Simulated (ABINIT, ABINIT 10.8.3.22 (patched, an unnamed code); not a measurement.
**LiHF2 (R-3m): G0W0 on several meshes in ABINIT**

Aim: the GW shift of LiHF2 (R-3m) against the k mesh.

Calculated with ABINIT 10.8.3.22 (patched build); LDA and many-body steps on it, plane waves.

This is a report of a sequence of runs, with most program output left out.

## Step 1: Starting point

Symmetry: R-3m, No. 166, trigonal system. The conventional cell has a = 2.934 Å, b = 2.934 Å, c = 13.100 Å, α = 90.00°, β = 90.00°, γ = 120.00°. Li has 6 F at 1.99 Å nearest. Nearest to H lie 2 F at 1.14 Å. F has 1 H at 1.14 Å and 3 Li at 1.99 Å nearest. Farther neighbours and most contacts between anions are not listed.

The cell and positions are those that the Materials Project relaxed with its own functionals (PBE, PBE+U or r2SCAN), kept fixed.

## Step 2: Empty states on the mesh, 4×4×4 mesh, 67 bands

This step: ABINIT 10.8.3.22 (patched build); DFT, LDA, plane waves, norm-conserving pseudopotentials.

The sums over transitions need many empty states on a uniform mesh; this step solves for them.

run.abi

```
acell 3*1.0 Angstrom
rprim 
  1.466983587415 0.846963369091 4.366688724100
  -1.466983587415 0.846963369091 4.366688724100
  0.000000000000 -1.693926738182 4.366688724100
ntypat 3
znucl 3 1 9
natom 4
typat 1 2 3 3
xred 
  0.000000000000 0.000000000000 0.000000000000
  0.500000000000 0.500000000000 0.500000000000
  0.413301880000 0.413301880000 0.413301880000
  0.586698120000 0.586698120000 0.586698120000
pp_dirpath "pseudos"
pseudos "Li.upf, H.upf, F.upf"
ecut 36
ngkpt 4 4 4
nshiftk 1
shiftk 0 0 0
kptopt 1
chksymbreak 0
iscf -2
irdden 1
istwfk *1
nband 67
nbdbuf 6
tolwfr 1e-09
nstep 60
prtvol 0
indata_prefix "in"
outdata_prefix "out"
tmpdata_prefix "tmp"
```

Command:

```console
abinit run.abi > log
```

Wall time 46 s (1 MPI rank of Arm Neoverse V1, shared host); peak memory 0.09 GiB.

This step gave:

```yaml
gap: 8.102 eV
k_of_the_valence_top: 0.5, 0.5, 0.5
k_of_the_conduction_bottom: 0, 0, 0
least_direct_gap: 8.305 eV
k_points_computed: 13
lowest_point_of_the_top_converged_band_above_the_valence_top: 75.0071 eV
```

On this mesh the gap is 8.102 eV.

The density comes from a self-consistent run that is not shown.

## Step 3: Screening, 4×4×4 mesh, 30 bands, screening to 114.3 eV

The RPA dielectric matrix is built and inverted for each q.

This step: RPA screening on LDA, plane waves, norm-conserving pseudopotentials.

Changes to run.abi since step 2:

```diff
@@ -22,10 +22,11 @@
 chksymbreak 0
-iscf -2
-irdden 1
 istwfk *1
-nband 67
-nbdbuf 6
-tolwfr 1e-09
-nstep 60
-prtvol 0
+occopt 1
+irdwfk 1
+optdriver 3
+nband 30
+ecuteps 4.2
+inclvkb 2
+awtr 1
+symchi 1
 indata_prefix "in"
```

Command:

```console
abinit run.abi > log
```

Run time: 42 s. Hardware: 1 MPI rank; peak memory 0.28 GiB.

This step gave:

* ε∞ with local fields, on this mesh, along the program's q direction: 1.894
* the same without local fields: 1.972
* plasma frequency: 27.61 eV
* plane waves in the screening matrix: 97

Local fields lower ε∞ by 4 %.

## Step 4: 4×4×4

The self-energy is evaluated for the states that the input lists, and the levels follow from it, in one-shot runs by the linearised quasiparticle equation.

This step: G0W0 on LDA, plane waves, norm-conserving pseudopotentials.

Changes to run.abi since step 3:

```diff
@@ -25,8 +25,17 @@
 irdwfk 1
-optdriver 3
+optdriver 4
 nband 30
+gwcalctyp 0
+ecutsigx 36
+symsigma 1
+nkptgw 2
+kptgw 
+  0.5000000000 0.5000000000 0.5000000000
+  0.0000000000 0.0000000000 0.0000000000
+bdgw 
+  8 11
+  8 11
 ecuteps 4.2
-inclvkb 2
-awtr 1
-symchi 1
+irdscr 1
+ppmodel 1
 indata_prefix "in"
```

Command:

```console
abinit run.abi > log
```

Run time: 6 s. Hardware: 1 MPI rank; peak memory 0.32 GiB.

This step gave:

- G0W0 gap on the points computed: 12.98 eV
- starting gap on the mesh: 8.102 eV
- k of the valence top: 0.5, 0.5, 0.5
- k of the conduction bottom: 0, 0, 0
- Z at the valence top: 0.831
- Z at the conduction bottom: 0.9
- least direct G0W0 gap on the computed points: 13.23 eV

The gap on the mesh goes from 8.10 eV to 12.98 eV, a correction of +4.88 eV.

## Step 5: Empty states on the mesh, 6×6×6 mesh, 34 bands

This step: DFT, LDA, plane waves, norm-conserving pseudopotentials.

Changes to run.abi since step 4:

```diff
@@ -17,3 +17,3 @@
 ecut 36
-ngkpt 4 4 4
+ngkpt 6 6 6
 nshiftk 1
@@ -22,20 +22,10 @@
 chksymbreak 0
+iscf -2
+irdden 1
 istwfk *1
-occopt 1
-irdwfk 1
-optdriver 4
-nband 30
-gwcalctyp 0
-ecutsigx 36
-symsigma 1
-nkptgw 2
-kptgw 
-  0.5000000000 0.5000000000 0.5000000000
-  0.0000000000 0.0000000000 0.0000000000
-bdgw 
-  8 11
-  8 11
-ecuteps 4.2
-irdscr 1
-ppmodel 1
+nband 34
+nbdbuf 4
+tolwfr 1e-09
+nstep 60
+prtvol 0
 indata_prefix "in"
```

Command:

```console
abinit run.abi > log
```

Run time: 48 s. Hardware: 1 MPI rank; peak memory 0.1 GiB.

This step gave:

| Quantity | Value |
| --- | --- |
| gap | 8.102 eV |
| k of the valence top | 0.5, 0.5, 0.5 |
| k of the conduction bottom | 0, 0, 0 |
| least direct gap | 8.305 eV |
| k points computed | 32 |
| lowest point of the top converged band, above the valence top | 39.75 eV |

On this mesh the gap is 8.102 eV.

## Step 6: Screening, 6×6×6 mesh, 30 bands, screening to 114.3 eV

This step: RPA screening on LDA, plane waves, norm-conserving pseudopotentials.

Changes to run.abi since step 5:

```diff
@@ -22,10 +22,11 @@
 chksymbreak 0
-iscf -2
-irdden 1
 istwfk *1
-nband 34
-nbdbuf 4
-tolwfr 1e-09
-nstep 60
-prtvol 0
+occopt 1
+irdwfk 1
+optdriver 3
+nband 30
+ecuteps 4.2
+inclvkb 2
+awtr 1
+symchi 1
 indata_prefix "in"
```

Command:

```console
abinit run.abi > log
```

The job ended after 6.2 min (1 MPI rank; peak memory 0.6 GiB).

Numbers from this step:

* ε∞ with local fields, on this mesh, along the program's q direction: 1.890
* the same without local fields: 1.968
* plasma frequency: 27.61 eV
* plane waves in the screening matrix: 97

## Step 7: 6×6×6

This step: G0W0 on LDA, plane waves, norm-conserving pseudopotentials.

Changes to run.abi since step 6:

```diff
@@ -25,8 +25,17 @@
 irdwfk 1
-optdriver 3
+optdriver 4
 nband 30
+gwcalctyp 0
+ecutsigx 36
+symsigma 1
+nkptgw 2
+kptgw 
+  0.5000000000 0.5000000000 0.5000000000
+  0.0000000000 0.0000000000 0.0000000000
+bdgw 
+  8 11
+  8 11
 ecuteps 4.2
-inclvkb 2
-awtr 1
-symchi 1
+irdscr 1
+ppmodel 1
 indata_prefix "in"
```

Command:

```console
abinit run.abi > log
```

It took 12 s on 1 MPI rank; peak memory 0.7 GiB.

Numbers from this step:

* G0W0 gap on the points computed: 13.04 eV
* starting gap on the mesh: 8.102 eV
* k of the valence top: 0.5, 0.5, 0.5
* k of the conduction bottom: 0, 0, 0
* Z at the valence top: 0.831
* Z at the conduction bottom: 0.899
* least direct G0W0 gap on the computed points: 13.28 eV

Against G0W0 in ABINIT (4×4×4 mesh, 30 bands, screening to 114.3 eV, Godby-Needs plasmon pole), the gap moves by +0.052 eV.

## Step 8: Side by side

Times are wall times on 1 MPI rank of Arm Neoverse V1, shared host, good to a factor of about two. A run's time includes the screening step that it read.

| run | mesh | bands | screening cutoff (eV) | DFT gap (eV) | gap on the mesh (eV) | direct (eV) | ε∞ used | time |
| --- | --- | --- | --- | --- | --- | --- | --- | --- |
| 4×4×4 | 4×4×4 | 30 | 114.3 | 8.102 | 12.985 | 13.232 | 1.89 | 48 s |
| 6×6×6 | 6×6×6 | 30 | 114.3 | 8.102 | 13.037 | 13.283 | 1.89 | 6.4 min |

## Step 9: What came out

```yaml
4x4x4: 12.985 eV
6x6x6: 13.037 eV
known_limits: not at the basis limit
```

6×6×6: +0.052 eV against 4×4×4. Bands and cutoff are finite, so the gap is not at the basis limit. The miss can reach some tenths of an eV and take either sign; the mesh is an error of its own. In the G0W0 runs levels were corrected at 2 k points alone, so a gap called «on the mesh» is the least over those, and an edge elsewhere would be missed.

[Paths, hosts, dates, memory and timing lines, banners, echoed tables and standing remarks are left out of the program output.]

[Logs are printed without paths, hosts, clocks, repeated set-up lines and the standing remarks that a program may print on its own settings, such as how far it seeks lower states.]

[Runs of the session that timed out or met a known fault of the program may be left out.]

[Hosts, paths, dates, database ids (printed as entryN), source tags and the programs' standing remarks are cut or masked in the printed files.]

[G0W0 gaps are taken among the corrected bands and points alone; a level outside them can change the order at an edge.]

[Where the unnamed code stands beside ABINIT at settings called matched, ABINIT's density can come from a denser mesh and the files from another edition; pairs whose starting gaps differed by over 0.03 eV were left out, so agreement reads better than it is.]
